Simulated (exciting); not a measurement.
# Electron–core-hole interaction in the Nb L₃ spectrum of NbAgO3

How far do the exchange and direct terms reshape the Nb L₃ edge of NbAgO3?

Main program and level: exciting sodium; X-ray absorption, core-level Bethe-Salpeter equation, exchange and statically screened direct term, Tamm-Dancoff, all-electron LAPW+lo LDA.

## Step 1: The structure

It takes space group Pm-3m (No. 221, cubic). Conventional cell: a = 4.024 Å, b = 4.024 Å, c = 4.024 Å, α = 90.00°, β = 90.00°, γ = 90.00°. Ag has 12 O at 2.85 Å nearest. Nearest to Nb lie 6 O at 2.01 Å. O has 2 Nb at 2.01 Å nearest. Farther neighbours and most contacts between anions are not listed.

Structure file:

```cif
data_structure
_symmetry_space_group_name_H-M 'P 1'
_symmetry_Int_Tables_number 1
_cell_length_a 4.0240
_cell_length_b 4.0240
_cell_length_c 4.0240
_cell_angle_alpha 90.000
_cell_angle_beta 90.000
_cell_angle_gamma 90.000
_cell_volume 65.16
loop_
_atom_site_label
_atom_site_type_symbol
_atom_site_fract_x
_atom_site_fract_y
_atom_site_fract_z
_atom_site_occupancy
Ag1 Ag 0.50000 0.50000 0.50000 1
Nb2 Nb 0.00000 0.00000 0.00000 1
O3 O 0.00000 0.00000 0.50000 1
O4 O 0.00000 0.50000 0.00000 1
O5 O 0.50000 0.00000 0.00000 1
```

Differences between curves are given as r.m.s. difference over r.m.s. height.

## Step 2: Ground state

The species files are the program's own, with muffin-tin radii set in the input.

Input file input.xml:

```
<input>
  <title>NbAgO3</title>
  <structure speciespath="." autormt="false" epslat="1.0e-5">
    <crystal>
      <basevect>7.6042314679 0.0000000000 0.0000000000</basevect>
      <basevect>0.0000000000 7.6042314679 0.0000000000</basevect>
      <basevect>0.0000000000 0.0000000000 7.6042314679</basevect>
    </crystal>
    <species speciesfile="Ag.xml" rmt="2.248">
      <atom coord="0.5000000000 0.5000000000 0.5000000000"/>
    </species>
    <species speciesfile="Nb.xml" rmt="2.138">
      <atom coord="0.0000000000 0.0000000000 0.0000000000"/>
    </species>
    <species speciesfile="O.xml" rmt="1.550">
      <atom coord="0.0000000000 0.0000000000 0.5000000000"/>
      <atom coord="0.0000000000 0.5000000000 0.0000000000"/>
      <atom coord="0.5000000000 0.0000000000 0.0000000000"/>
    </species>
  </structure>
  <groundstate do="fromscratch" xctype="LDA_PW" ngridk="4 4 4" rgkmax="7" gmaxvr="14" nempty="8" swidth="0.001" maxscl="100" epsengy="1e-5"/>
</input>
```

The run is started by

```
> OMP_NUM_THREADS=1 mpirun -n 2 exciting
```

Log:

```text
EXCITING SODIUM started
********************************************************************************
* Ground-state run starting from atomic densities                              *
********************************************************************************
+ Starting initialization                                                      +
 Lattice vectors (cartesian) :
      7.6042314679      0.0000000000      0.0000000000
      0.0000000000      7.6042314679      0.0000000000
      0.0000000000      0.0000000000      7.6042314679
 Reciprocal lattice vectors (cartesian) :
      0.8262748621      0.0000000000      0.0000000000
      0.0000000000      0.8262748621      0.0000000000
      0.0000000000      0.0000000000      0.8262748621
 Unit cell volume                           :     439.7096370748
 Brillouin zone volume                      :       0.5641227586
 Species :    1 (Ag)
     parameters loaded from                 :    Ag.xml
     name                                   :    silver
     nuclear charge                         :     -47.00000000
     electronic charge                      :      47.00000000
     atomic mass                            :  196631.69970000
     muffin-tin radius                      :       2.24800000
     # of radial points in muffin-tin       :     400
     atomic positions (lattice) :
       1 :   0.00000000  0.00000000  0.00000000
 Species :    2 (Nb)
     parameters loaded from                 :    Nb.xml
     name                                   :    niobium
     nuclear charge                         :     -41.00000000
     electronic charge                      :      41.00000000
     atomic mass                            :  169357.97030000
     muffin-tin radius                      :       2.13800000
     # of radial points in muffin-tin       :     400
     atomic positions (lattice) :
       1 :   0.50000000  0.50000000  0.50000000
 Species :    3 (O)
     parameters loaded from                 :    O.xml
     name                                   :    oxygen
     nuclear charge                         :      -8.00000000
     electronic charge                      :       8.00000000
     atomic mass                            :   29165.12203000
     muffin-tin radius                      :       1.55000000
     # of radial points in muffin-tin       :     250
     atomic positions (lattice) :
       1 :   0.50000000  0.50000000  0.00000000
       2 :   0.50000000  0.00000000  0.50000000
       3 :   0.00000000  0.50000000  0.50000000
 Total number of atoms per unit cell        :       5
 Spin treatment                             :    spin-unpolarised
 Number of Bravais lattice symmetries       :      48
 Number of crystal symmetries               :      48
 k-point grid                               :       4    4    4
 Total number of k-points                   :      10
 k-point set is reduced with crystal symmetries
 R^MT_min * |G+k|_max (rgkmax)              :       7.00000000
 Species with R^MT_min                      :       3 (O)
 Maximum |G+k| for APW functions            :       4.51612903
 Maximum |G| for potential and density      :      14.00000000
 G-vector grid sizes                        :      36    36    36
 Total number of G-vectors                  :   20341
 Maximum angular momentum used for
     APW functions                          :       8
     computing H and O matrix elements      :       8
     potential and density                  :       8
     inner part of muffin-tin               :       2
 Total nuclear charge                       :    -112.00000000
 Total electronic charge                    :     112.00000000
 Total core charge                          :      62.00000000
 Total valence charge                       :      50.00000000
 Number of empty states                     :       8
 Total number of valence states             :      34
 Maximum Hamiltonian size                   :     730
 Maximum number of plane-waves              :     692
 Total number of local-orbitals             :      38
 Exchange-correlation type                  :       3
     Perdew-Wang, Phys. Rev. B 45, 13244 (1992)
 Smearing scheme                            :    Gaussian
 Smearing width                             :       0.00100000
 Using multisecant Broyden potential mixing
+ Ending initialization                                                        +
********************************************************************************
* Groundstate module started                                                   *
********************************************************************************
 Output level for this task is set to normal
+ Self-consistent loop started                                                 +
 Density and potential initialised from atomic data
+ SCF iteration number :    1                                                  +
 Total energy                               :     -9333.43009425
 _______________________________________________________________
 Fermi energy                               :         0.21636459
 Kinetic energy                             :      9745.69646616
 Coulomb energy                             :    -18795.01569950
 Exchange energy                            :      -274.12641531
 Correlation energy                         :        -9.98444560
 DOS at Fermi energy (states/Ha/cell)       :         0.00000000
 Electron charges :
     core                                   :        62.00000000
     core leakage                           :         0.00003320
     valence                                :        50.00000000
     interstitial                           :         7.55086701
     charge in muffin-tin spheres :
                  atom     1    Ag          :        44.78552182
                  atom     2    Nb          :        36.68802061
                  atom     3     O          :         7.65853019
                  atom     4     O          :         7.65853019
                  atom     5     O          :         7.65853019
     total charge in muffin-tins            :       104.44913299
     total charge                           :       112.00000000
 Estimated fundamental gap                  :         0.04639642
        valence-band maximum at    3      0.5000  0.0000  0.0000
     conduction-band minimum at    1      0.0000  0.0000  0.0000
[... further iterations ...]
| Convergence targets achieved. Performing final SCF iteration                 +
 Total energy                               :     -9353.43401011
 _______________________________________________________________
 Fermi energy                               :         0.21730015
 Kinetic energy                             :      9728.35764552
 Coulomb energy                             :    -18798.17706598
 Exchange energy                            :      -273.65523766
 Correlation energy                         :        -9.95935200
 DOS at Fermi energy (states/Ha/cell)       :         0.00000000
 Electron charges :
     core                                   :        62.00000000
     core leakage                           :         0.00003098
     valence                                :        50.00000000
     interstitial                           :         8.37528843
     charge in muffin-tin spheres :
                  atom     1    Ag          :        45.02229343
                  atom     2    Nb          :        37.65848111
                  atom     3     O          :         6.98131235
                  atom     4     O          :         6.98131235
                  atom     5     O          :         6.98131235
     total charge in muffin-tins            :       103.62471157
     total charge                           :       112.00000000
 Estimated fundamental gap                  :         0.04729136
        valence-band maximum at    6      0.5000  0.5000  0.0000
     conduction-band minimum at    3      0.5000  0.0000  0.0000
+ Self-consistent loop stopped                                                 +
 STATE.OUT is written
********************************************************************************
* Groundstate module stopped                                                   *
********************************************************************************
 Total time spent (seconds)                 :        71.70
- CAUTION! Warnings have been written in file WARNING.OUT !                    -
| EXCITING SODIUM stopped                                                      =
```

Elapsed: 74 s, on 2 MPI ranks of Arm Neoverse V2, shared host.

The warnings file holds hints only, no warning.

The mesh shows a gap of 1.29 eV. Core levels (Dirac, from the valence top):

| atom | level | energy (eV) |
| --- | --- | --- |
| Nb | 2s1/2 | -2623.5 |
| Nb | 2p1/2 | -2409.1 |
| Nb | 2p3/2 | -2313.5 |
| Nb | 3s1/2 | -434.7 |
| Nb | 3p1/2 | -354.0 |
| Nb | 3p3/2 | -338.5 |
| Nb | 3d3/2 | -195.4 |
| Nb | 3d5/2 | -192.5 |

## Step 3: A richer basis for the empty states

Each species file gets more local orbitals, built from u and its energy derivative at 0.15 Ha and u at 0.9 Ha.

input.xml is that of step 2.

Input file SPECIES.xml, added lines:

```
<lo l="L">  <!-- L = 0, 1, 2 -->
  <wf matchingOrder="0" trialEnergy="0.1500" searchE="false"/>
  <wf matchingOrder="1" trialEnergy="0.1500" searchE="false"/>
  <wf matchingOrder="0" trialEnergy="0.9000" searchE="false"/>
</lo>
```

The run is started by

```
> OMP_NUM_THREADS=1 mpirun -n 2 exciting
```

Log:

```text
EXCITING SODIUM started
********************************************************************************
* Ground-state run starting from atomic densities                              *
********************************************************************************
+ Starting initialization                                                      +
[... lattice and species ...]
 Spin treatment                             :    spin-unpolarised
 Number of Bravais lattice symmetries       :      48
[...]
+ Self-consistent loop stopped                                                 +
 STATE.OUT is written
********************************************************************************
* Groundstate module stopped                                                   *
********************************************************************************
 Total time spent (seconds)                 :        73.32
- CAUTION! Warnings have been written in file WARNING.OUT !                    -
| EXCITING SODIUM stopped                                                      =
[key lines of the parts left out:]
Total energy                               :     -9353.43566293
Fermi energy                               :         0.21777760
```

Wall time 75 s (2 MPI ranks).

Against the first ground state the total energy moves by -9 meV an atom and the gap by 0.00 eV.

(Part 1 of 3 ends here.)

[Banner, clock and machine lines of the logs are left out without a mark of their own.]

[Logs are printed without paths, hosts, clocks, repeated set-up lines and the standing remarks that a program may print on its own settings, such as how far it seeks lower states.]

[Hosts, paths, dates, database ids (printed as entryN), source tags and the programs' standing remarks are cut or masked in the printed files.]
